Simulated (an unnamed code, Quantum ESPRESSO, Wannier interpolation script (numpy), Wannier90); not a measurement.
# Do two codes agree on the Hall response of TaP?, part 2 of 2

Aim: run one cell of TaP through two programs and see how far the Hall conductivities agree.

unnamed code, and Quantum ESPRESSO with Wannier90; PBE, plane waves, spinors with spin–orbit coupling; Wannier interpolation.

So far. Step 4 (Sums over the zone): On the meshes from coarse to fine the spin Hall component z:xy at 100 K reads -152, -172 and -188 (hbar/e) S/cm. The last step changes it by about 8 %, in the same direction as the step before and not much less, so it is still drifting. Step 5 (SCF on spinors, Quantum ESPRESSO): The run, held to time reversal, converged; its Fermi energy lies at 15.75 eV on this program's zero.

## 9. Berry-phase sums

Level of this step: Wannier interpolation of PBE plane-wave DFT on spinors with spin-orbit coupling, PseudoDojo norm-conserving fully relativistic potentials; rigid bands, intrinsic parts (Wannier interpolation script (numpy)).

The same sums are made on Wannier90's model.

A script takes Wannier90's subspace and gauge as they are, with no iterations of its own, and reads the exact spin matrices. Pairs of states closer than 0.02 eV are damped in the spin and orbital sums (the key broadening serves the optics alone). Meshes are rounded to multiples of the Wannier mesh, and the results are averaged over the point group, which imposes its zeros and equalities. 

Input file berry.in:

```
seed = w
model = wannier90
reduce_mesh = true
fermi_energy = 15.75133
temperature = 100
threads = 2
electrons = 10
meshes = 30 30 24  60 60 48  90 90 72
outer_window = 2.0 47.9
frozen_window = 2.0 18.75
broadening = 0.2
plane = -0.5 -0.5 -0.0  1 0 0  0 1 0
plane_points = 61
node_window = 0.2
node_mesh = 14
```

The run is started by

```
$ python berry.py berry.in
```

The log of the run:

```text
Wannier interpolation of Berry-phase quantities

 bands 54, functions 26, k-points 100 (5 5 4), neighbours 8
 states in the outer window: 50 to 52; frozen: 10 to 14
 subspace: Omega_I = 25.7060 A^2 [...]; least singular value of the projections 8.40e-02; [...]; share on the trial orbitals 0.9566
 total spread 45.3301 A^2
   n      centre (A)                     spread (A^2)
   1    1.6601    0.9585    0.0000     2.6040
   2    1.6601    0.9585    0.0000     2.6040
   3    1.6602    0.9585    0.0000     2.7406
   4    1.6602    0.9585    0.0000     2.7406
   5    1.6602    1.0392    0.0000     2.7236
   6    1.6602    1.0392    0.0000     2.7236
[...]
sums are averaged over 24 operations of the point group (12 with time reversal)
 Fermi level of the model for 10 electrons at 100 K: 15.6354 eV (-116 meV from the typed one)
 model ready after 6 s

 anomalous Hall conductivity at the Fermi level (S/cm)
   mesh            T = 0: yz          zx          xy    |  T: yz          zx          xy       seconds   points summed
   30   30   24          0.0         0.0         0.0  |         0.0         0.0         0.0      13.6     21600
   60   60   48          0.0         0.0         0.0  |         0.0         0.0         0.0       8.6     13300
   90   90   72          0.0         0.0         0.0  |         0.0         0.0         0.0      23.8     37000
 mesh 30 30 24: spin Hall z:xy x:yz y:zx    -152.1    -325.8    -283.1; orbital    2521.4    2015.2    2271.2; Nernst   0.000   0.000   0.000
 mesh 60 60 48: spin Hall z:xy x:yz y:zx    -160.2    -333.2    -350.8; orbital    2507.3    2017.8    2281.5; Nernst   0.000   0.000   0.000
 mesh 90 90 72: spin Hall z:xy x:yz y:zx    -176.7    -321.7    -321.5; orbital    2506.2    2013.2    2268.5; Nernst   0.000   0.000   0.000
 largest part removed by the averaging on the shifted mesh 30 30 24 (noise of model and mesh): ahc 7, shc 15, ohc 7

 at the Fermi level, T = 100 K: states below 10.000, density of states 0.347 /eV a cell
[...]
plasma energies xx yy zz (eV):    1.525    1.525    2.334
[...]
spin Hall conductivity ((hbar/e) S/cm); rows current, columns field
   x         0.0        0.0        0.0
             0.0        0.0     -321.7
             0.0      321.5        0.0
   y         0.0        0.0      321.7
             0.0        0.0        0.0
          -321.5        0.0        0.0
   z         0.0     -176.7        0.0
           176.7        0.0        0.0
             0.0        0.0        0.0
 orbital (atom-centred) Hall conductivity ((hbar/e) S/cm); rows current, columns field
   x         0.0        0.0        0.0
             0.0        0.0     2013.2
             0.0    -2268.5        0.0
   y         0.0        0.0    -2013.2
             0.0        0.0        0.0
          2268.5        0.0        0.0
   z         0.0     2506.2        0.0
         -2506.2        0.0        0.0
             0.0        0.0        0.0
[...]
curvature map on 61 x 61 points: largest |Omega| x y z (A^2)        0.0        0.0        6.9

 touching points of neighbouring bands within 0.2 eV: 3 found (1 s; the search isn't exhaustive)
    k (fractional)              lower band  E-EF (eV)  Chern number
   0.0006  -0.0009   0.4995       11      -0.019 line or unresolved
   0.0001  -0.0001  -0.3207       10      -0.010 line or unresolved
  -0.0002   0.0002   0.3276       10      -0.028 line or unresolved

 done after 56 s
```

Elapsed: 56 s, on 2 threads of Arm Neoverse V1, shared host; peak memory 0.28 GiB; 1.8 min of CPU time.

Counting electrons on the dense mesh moves the Fermi energy by -116 meV from the typed one; the mesh and smearing of the self-consistent run and the miss of the model all enter. All sums of the script use the moved value.

The model follows the run's bands within 1.5 eV of the Fermi energy to 19 meV r.m.s. and 84 meV at worst, inside the 50 and 400 meV that were set as limits.

On the meshes from coarse to fine the spin Hall component z:xy at 100 K reads -152, -160 and -177 (hbar/e) S/cm. The last step changes it by about 9 %.

## 10. Side by side

Potentials: norm-conserving in the unnamed code, norm-conserving in Quantum ESPRESSO (the same PseudoDojo files). Cutoffs 630 and 666.7 eV, self-consistent meshes 7×7×6 and 7×7×6, smearing 0.05 and 0.136 eV.

| quantity | unnamed code | Quantum ESPRESSO |
| --- | --- | --- |
| spin Hall conductivity ((hbar/e) S/cm) | -188 | -177 |
| miss along the path near the Fermi energy, r.m.s. (eV) | 0.01431 | 0.0194 |

The runs together, line y:zx. The spin Hall conductivity, y:zx by shift of the Fermi energy, zero at the neutral filling; values in (hbar/e) S/cm:

| shift of the Fermi energy (eV) | unnamed code | Quantum ESPRESSO |
| --- | --- | --- |
| -1.50 | -1176 | -923 |
| -1.40 | -508 | -511 |
| -1.35 | -378 | -337 |
| -1.25 | -225 | -190 |
| -1.20 | -90.8 | -198 |
| -1.10 | -90.5 | -172 |
| -1.00 | -129 | -187 |
| -0.95 | -159 | -174 |
| -0.85 | -186 | -211 |
| -0.75 | -192 | -210 |
| -0.70 | -182 | -203 |
| -0.60 | -194 | -220 |
| -0.55 | -225 | -248 |
| -0.45 | -283 | -306 |
| -0.35 | -318 | -340 |
| -0.30 | -338 | -358 |
| -0.20 | -364 | -374 |
| -0.10 | -346 | -366 |
| -0.05 | -298 | -302 |
| 0.00 | -313 | -322 |
| 0.05 | -369 | -370 |
| 0.10 | -344 | -347 |
| 0.20 | -327 | -331 |
| 0.30 | -400 | -404 |
| 0.35 | -366 | -368 |
| 0.45 | -250 | -250 |
| 0.55 | -151 | -159 |
| 0.60 | -88.1 | -101 |
| 0.70 | 17.8 | -2.5 |
| 0.75 | 4.6 | 6.3 |
| 0.85 | 93.6 | 114 |
| 0.95 | 111 | 107 |
| 1.00 | 130 | 116 |
| 1.10 | 152 | 137 |
| 1.20 | 162 | 155 |
| 1.25 | 178 | 173 |
| 1.35 | 127 | 126 |
| 1.40 | 115 | 113 |
| 1.50 | 120 | 118 |

## 11. Size in conductance quanta

The volume an atom is 15.81 Å³, and its cube root, d = 2.51 Å, serves as a length scale. One conductance quantum over that length gives (e²/h)/d = 3.874×10⁻⁵ S / 2.51×10⁻⁸ cm = 1543 S/cm. The computed -177 (ħ/e) × S/cm is -0.11 of that. For a sample with a resistivity of 50 μΩ cm (σ = 2×10⁴ S/cm, a value assumed for the example) the spin Hall angle, θ = (2e/ħ) σ_s/σ, would be 2 × -177/20000 = -1.8 %; authors who leave out the factor 2 quote half of that.

## 12. Summary of results

```json
{"spin Hall conductivity, the unnamed code": "-188 (hbar/e) S/cm", "spin Hall conductivity, Quantum ESPRESSO": "-177 (hbar/e) S/cm"}
```

In words: The spin Hall conductivities, -188 and -177, differ by 5.9 % of the larger, which lies inside the last mesh step of the sums (16), so no difference between the programs is shown. In doubt for the unnamed code: the spin Hall value (on a common mesh another Wannier model of this state gives -97.2 against -172 for one component). Over the scan the two curves (y:zx) lie furthest apart at a shift of -1.50 eV (-1176 against -923), which is 22 % of the larger curve's peak. Both models are summed by one script on like meshes, so this tests the states and the Wannier functions, not the sum. The spin operators differ too: projected for the unnamed code, exact for Quantum ESPRESSO. postw90, at 0 K, on coarse meshes and at the typed Fermi energy (+116 meV from the one used above), gives a spin Hall component z:xy of -26.1 on 20×20×16; sums at 0 K on such meshes scatter, so these are rough checks. The orbital Hall values in the logs, 2524 and 2506, use the same shells but different trial orbitals. Only the intrinsic part is computed; wherever there are carriers, scattering adds side-jump and skew parts of either sign. The cell comes from a database of computed structures and need not be a phase that has been made.

[Logs and program files are shortened in this print: banners, set-up blocks, solver, clock and traceback lines can be left out without a mark of their own.]

[Logs are printed without paths, hosts, clocks, repeated set-up lines and the standing remarks that a program may print on its own settings, such as how far it seeks lower states.]

[Hosts, paths, dates, database ids (printed as entryN), source tags and the programs' standing remarks are cut or masked in the printed files.]

[Where a cell is said to come from a database of computed structures, the database is the Materials Project.]

[Lattice constants of own cells that a recipe calls measured were typed without a cited source.]

[This study's Quantum ESPRESSO runs used version 7.5.]
